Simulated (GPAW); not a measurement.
# ZrB2: what the settings do to the optical spectrum

Aim: to see which settings the spectrum of ZrB2 depends on, and what each costs.

Calculated with GPAW 26.7.0; DFT, PBE, plane-wave PAW (GPAW data sets), scalar-relativistic, RPA, optical limit.

## Step 1: Set-up

It takes space group P6/mmm (No. 191, hexagonal). The conventional cell has a = 3.170 Å, b = 3.170 Å, c = 3.533 Å, α = 90.00°, β = 90.00°, γ = 120.00°. Zr has 12 B at 2.54 Å nearest. Nearest to B lie 3 B at 1.83 Å and 6 Zr at 2.54 Å. Farther neighbours are not listed.

## Step 2: Ground state

First the ground state: is it a metal or has it a gap?

This step: DFT, PBE, plane-wave PAW (GPAW data sets), scalar-relativistic, ground state (GPAW 26.7.0).

Contents of gs.py:

```python
from ase import Atoms
from ase.dft.bandgap import bandgap
from gpaw import GPAW, PW, FermiDirac

atoms = Atoms(['Zr', 'B', 'B'],
              cell=[[3.170000000002, 0.000000000000, 0.000000000000],
                    [-1.585000000001, 2.745300529998, 0.000000000000],
                    [0.000000000000, 0.000000000000, 3.533000000000]],
              scaled_positions=[[0.000000000000, 0.000000000000, 0.000000000000],
                                [0.666666666667, 0.333333333333, 0.500000000000],
                                [0.333333333333, 0.666666666667, 0.500000000000]],
              pbc=[True, True, True])
atoms.calc = GPAW(mode=PW(400), xc='PBE', kpts={'size': (8, 8, 6), 'gamma': True},
                  occupations=FermiDirac(0.05), maxiter=150, txt='gs.txt')
print('energy (eV)', atoms.get_potential_energy())
print('Fermi level (eV)', atoms.calc.get_fermi_level())
print('valence electrons', atoms.calc.get_number_of_electrons())
print('gap (eV)', bandgap(atoms.calc, output=None)[0])
print('direct gap (eV)', bandgap(atoms.calc, direct=True, output=None)[0])
atoms.calc.write('gs.gpw')
```

Run with:

```
$ OMP_NUM_THREADS=1 python gs.py
```

Numbers of over 12 decimals in the logs are rounded to 6 here.

Log:

```text
__  _  _
 | _ |_)|_||  |
 |__||  | ||/\| - 26.7.0

Versions:
  Python: 3.12.14
  ASE:    3.29.0
  Numpy:  2.5.5
  Scipy:  1.18.1
  Libxc:  7.0.0

Input parameters:
  mode=PW(ecut=400.0),
  kpts=MonkhorstPack(size=(8, 8, 6), gamma=True),
  maxiter=150,
  occupations=Occupations(name='fermi-dirac', width=0.05, fixmagmom=False),
  xc=XC(name='PBE')

Diagonalizing LCAO Hamiltonian
Converting LCAO to pw mode

         B  B

[...]
| band index |      eig [eV] | occ [0-2] |
|          0 |       -36.669 |     2.000 |
|          1 |       -14.871 |     2.000 |
|          2 |       -14.313 |     2.000 |
[...]
|         13 |        17.113 |     0.000 |
|         14 |        17.113 |     0.000 |

No gap
No difference between direct/indirect transitions

--- standard output ---
energy (eV) -23.791215
Fermi level (eV) 12.098433
valence electrons 18.0
gap (eV) 0.0
direct gap (eV) 0.0
[key lines of the parts left out:]
Converged in 8 steps
Free energy:     -23.792361
dipole moment: (-5.770386, -9.994602, -12.862318)  # |e|*Ang
```

The job ended after 6.6 s (1 thread of Intel Xeon Platinum 8375C at 2.90GHz (Ice Lake), shared host; peak memory 0.13 GiB).

This step gave:

* energy: -23.79 eV
* Fermi energy: 12.10 eV
* electrons: 18

There are states at the Fermi level within the smearing, so the occupations stay smeared and the carriers get a Drude term.

## Step 3: Bands for the response

The response needs many more empty bands than the density does.

This step: DFT, PBE, plane-wave PAW (GPAW data sets), scalar-relativistic, bands at fixed density (GPAW 26.7.0).

Contents of nscf.py:

```python
from ase.dft.bandgap import bandgap
from gpaw import GPAW, FermiDirac

calc = GPAW('gs.gpw').fixed_density(kpts={'size': (18, 18, 12), 'gamma': True}, nbands=33, convergence={'bands': 27},
                                    occupations=FermiDirac(0.05), txt='nscf.txt')
print('gap (eV)', bandgap(calc, output=None)[0])
print('direct gap (eV)', bandgap(calc, direct=True, output=None)[0])
print('top band over the Fermi level (eV)', min(calc.get_eigenvalues(kpt=k)[26] for k in range(len(calc.get_ibz_k_points()))) - calc.get_fermi_level())
calc.write('full.gpw', mode='all')
```

Run with:

```
$ OMP_NUM_THREADS=1 python nscf.py
```

Log:

```text
Diagonalizing LCAO Hamiltonian
Converting LCAO to pw mode
convergence criteria:
- Maximum integral of absolute [eigenst]ate change: 4e-08 eV^2 / valence electron
maximum number of iterations: 150

SCF iterations
|iter     |      energy | eigst |  dens |
|iter:   1||             | +2.50 |       |
|iter:   2||             | +0.60 |       |
|iter:   3||             | -1.02 |       |
|iter:   4||             | -2.65 |       |
|iter:   5||             | -4.24 |       |
|iter:   6||             | -5.80 |       |
|iter:   7||             | -7.16 |       |
|iter:   8||             | -7.94c|       |
SCF steps: 8
  __  _  _
 | _ |_)|_||  |
 |__||  | ||/\| - 26.7.0

Versions:
  Python: 3.12.14
  ASE:    3.29.0
  Numpy:  2.5.5
  Scipy:  1.18.1
  Libxc:  7.0.0

Input parameters:
  mode=PW(ecut=400.0),
  convergence={'bands': 27},
  gpts=array([15, 15, 18]),
  kpts=MonkhorstPack(size=(18, 18, 12), gamma=True),
  maxiter=150,
  nbands=33,
  occupations=Occupations(name='fermi-dirac', width=0.05, fixmagmom=False),
  parallel={},
  xc=XC(name='PBE')

--- standard output ---
gap (eV) 0.0
direct gap (eV) 0.0
top band over the Fermi level (eV) 24.651902
```

Wall time 54 s (1 thread); peak memory 0.25 GiB.

## Step 4: Dielectric function, RPA

Transitions between filled and empty bands, summed over the zone, give the optical response, so mesh, band count and broadening shape it.

The induced potential is part of this response.

This step: DFT, PBE, plane-wave PAW (GPAW data sets), scalar-relativistic, RPA, optical limit (GPAW 26.7.0).

Contents of df.py:

```python
from gpaw.response.df import DielectricFunction

df = DielectricFunction('full.gpw', frequencies={'type': 'nonlinear', 'domega0': 0.03, 'omega2': 8},
                        ecut=80,
                        eta=0.1,
                        nbands=27,
                        rate=0.1,
                        txt='df.txt')
for direction in ['x', 'z']:
    df.get_dielectric_function(xc='RPA', direction=direction, filename=f'df_{direction}.csv')
```

Run with:

```
$ OMP_NUM_THREADS=1 python df.py
```

Log:

```text
Using integrator: PointIntegrator
NonLinearFrequencyDescriptor(from 0.000 to 77.986 eV, 517 points)
Nonperiodic BCs:  [False False False]
Using integrator: PointIntegrator
NonLinearFrequencyDescriptor(from 0.000 to 77.986 eV, 517 points)
Nonperiodic BCs:  [False False False]
Using integrator: PointIntegrator

Calculating chi0 body with:
    Ground state adapter containing:
    Number of spins: 1
    Number of kpoints: 3888
    Number of irreducible kpoints: 259
    Number of completely occupied states: 8
    Number of partially occupied states: 12

[...]
Integral kind: spectral function wings

Calculating drude chi0 with:
    Number of frequency points:517
    Plasma frequency decay rate: 0.1 eV

    Ground state adapter containing:
    Number of spins: 1
    Number of kpoints: 3888
    Number of irreducible kpoints: 259
    Number of completely occupied states: 8
    Number of partially occupied states: 12

Symmetries of q_c:
    Direct symmetries (Uq -> q): 24
    Indirect symmetries (TUq -> q): 0
In total 24 allowed symmetries.

259 groups of equivalent kpoints. 93.338477% reduction.

Integral kind: intraband
Plasma frequency:
[[5.68-0.j 0.  +0.j 0.  +0.j]
 [0.  +0.j 5.68-0.j 0.  +0.j]
 [0.  +0.j 0.  +0.j 3.45+0.j]]
```

Run time: 18 s. Hardware: 1 thread; peak memory 0.31 GiB.

The Im ε has structure finer than the step of the table below, so its rows give means over 1 eV, whole bins alone (the curve runs from 0.305 to 19.9 eV). Peaks (eV: height): E ∥ x 1.1: 37.3, 2.2: 25.0; E ∥ z 0.8: 35.1, 1.0: 35.6, 3.6: 15.5.

Sum at mesh points, not converged in k. Table of Im ε by photon energy; means over each step:

```
photon energy (eV)  E ∥ x  E ∥ z
                 1   32.8   27.2
                 2   21.7   20.8
                 3   12.3   12.8
                 4   10.4   12.0
                 5   8.34   8.70
                 6   7.60   7.21
                 7   7.35   7.94
                 8   7.02   7.71
                 9   6.96   6.71
                10   6.45   5.42
                11   3.98   3.36
                12   3.03   2.31
                13   2.24   1.75
                14   1.73   1.36
                15   1.16   1.08
                16  0.971  0.795
                17  0.762  0.592
                18  0.637  0.559
                19  0.509  0.466
```

## Step 5: Broadening, 0.3 eV

Only the lines' width or shape changes, not the transitions.

Contents of df.py:

```python
from gpaw.response.df import DielectricFunction

df = DielectricFunction('full.gpw', frequencies={'type': 'nonlinear', 'domega0': 0.03, 'omega2': 8},
                        ecut=80,
                        eta=0.3,
                        nbands=27,
                        rate=0.1,
                        txt='df.txt')
for direction in ['x']:
    df.get_dielectric_function(xc='RPA', direction=direction, filename=f'df_{direction}.csv')
```

Run with:

```
$ OMP_NUM_THREADS=1 python df.py
```

Log:

```text
Using integrator: PointIntegrator
NonLinearFrequencyDescriptor(from 0.000 to 77.986 eV, 517 points)
Nonperiodic BCs:  [False False False]
Using integrator: PointIntegrator
NonLinearFrequencyDescriptor(from 0.000 to 77.986 eV, 517 points)
Nonperiodic BCs:  [False False False]
Using integrator: PointIntegrator

Calculating chi0 body with:
    Ground state adapter containing:
    Number of spins: 1
    Number of kpoints: 3888
    Number of irreducible kpoints: 259
    Number of completely occupied states: 8
    Number of partially occupied states: 12

[...]
Integral kind: spectral function wings

Calculating drude chi0 with:
    Number of frequency points:517
    Plasma frequency decay rate: 0.1 eV

    Ground state adapter containing:
    Number of spins: 1
    Number of kpoints: 3888
    Number of irreducible kpoints: 259
    Number of completely occupied states: 8
    Number of partially occupied states: 12

Symmetries of q_c:
    Direct symmetries (Uq -> q): 24
    Indirect symmetries (TUq -> q): 0
In total 24 allowed symmetries.

259 groups of equivalent kpoints. 93.338477% reduction.

Integral kind: intraband
Plasma frequency:
[[5.68-0.j 0.  +0.j 0.  +0.j]
 [0.  +0.j 5.68-0.j 0.  +0.j]
 [0.  +0.j 0.  +0.j 3.45+0.j]]
```

Elapsed: 17 s, on 1 thread; peak memory 0.31 GiB.

The Im ε has structure finer than the step of the table below, so its rows give means over 0.5 eV, whole bins alone (the curve runs from 0.305 to 19.9 eV). Peaks (eV: height): base run 1.08: 37.3, 2.17: 25.0.

The runs together. Im ε against photon energy; means over each step:

```
photon energy (eV)  base run  broadening, 0.3 eV
               1.0      33.0                26.4
               1.5      26.3                22.9
               2.0      21.7                19.5
               2.5      16.3                15.7
               3.0      12.5                12.3
               3.5      11.6                11.3
               4.0      9.89                9.94
               4.5      8.98                8.88
               5.0      8.21                8.23
               5.5      8.17                8.02
               6.0      7.67                7.54
               6.5      7.02                7.12
               7.0      7.46                7.23
               7.5      7.29                7.11
               8.0      6.93                6.89
               8.5      7.33                7.00
               9.0      7.12                6.77
               9.5      6.42                6.36
              10.0      6.73                6.18
              10.5      5.36                5.18
              11.0      3.80                4.03
              11.5      3.44                3.49
              12.0      3.06                3.07
              12.5      2.46                2.60
              13.0      2.31                2.32
              13.5      1.99                2.03
              14.0      1.70                1.76
              14.5      1.41                1.48
              15.0      1.15                1.25
              15.5      1.08                1.13
              16.0     0.961                1.01
              16.5     0.824               0.891
              17.0     0.770               0.812
              17.5     0.714               0.747
              18.0     0.635               0.671
              18.5     0.558               0.595
              19.0     0.515               0.540
              19.5     0.413               0.461
```

## Step 6: Local-field cutoff, 130 eV

The size of the dielectric matrix is changed.

Contents of df.py:

```python
from gpaw.response.df import DielectricFunction

df = DielectricFunction('full.gpw', frequencies={'type': 'nonlinear', 'domega0': 0.03, 'omega2': 8},
                        ecut=130,
                        eta=0.1,
                        nbands=27,
                        rate=0.1,
                        txt='df.txt')
for direction in ['z']:
    df.get_dielectric_function(xc='RPA', direction=direction, filename=f'df_{direction}.csv')
```

Run with:

```
$ OMP_NUM_THREADS=1 python df.py
```

Log:

```text
Using integrator: PointIntegrator
NonLinearFrequencyDescriptor(from 0.000 to 77.986 eV, 517 points)
Nonperiodic BCs:  [False False False]
Using integrator: PointIntegrator
NonLinearFrequencyDescriptor(from 0.000 to 77.986 eV, 517 points)
Nonperiodic BCs:  [False False False]
Using integrator: PointIntegrator

Calculating chi0 body with:
    Ground state adapter containing:
    Number of spins: 1
    Number of kpoints: 3888
    Number of irreducible kpoints: 259
    Number of completely occupied states: 8
    Number of partially occupied states: 12

[...]
Integral kind: spectral function wings

Calculating drude chi0 with:
    Number of frequency points:517
    Plasma frequency decay rate: 0.1 eV

    Ground state adapter containing:
    Number of spins: 1
    Number of kpoints: 3888
    Number of irreducible kpoints: 259
    Number of completely occupied states: 8
    Number of partially occupied states: 12

Symmetries of q_c:
    Direct symmetries (Uq -> q): 24
    Indirect symmetries (TUq -> q): 0
In total 24 allowed symmetries.

259 groups of equivalent kpoints. 93.338477% reduction.

Integral kind: intraband
Plasma frequency:
[[5.68-0.j 0.  +0.j 0.  +0.j]
 [0.  +0.j 5.68-0.j 0.  +0.j]
 [0.  +0.j 0.  +0.j 3.45+0.j]]
```

Run time: 20 s. Hardware: 1 thread; peak memory 0.51 GiB.

(Part 1 of 2 ends here.)

[Machine, clock and banner lines and Python warnings are left out of the logs.]

[Logs are printed without paths, hosts, clocks, repeated set-up lines and the standing remarks that a program may print on its own settings, such as how far it seeks lower states.]

[Hosts, paths, dates, database ids (printed as entryN), source tags and the programs' standing remarks are cut or masked in the printed files.]
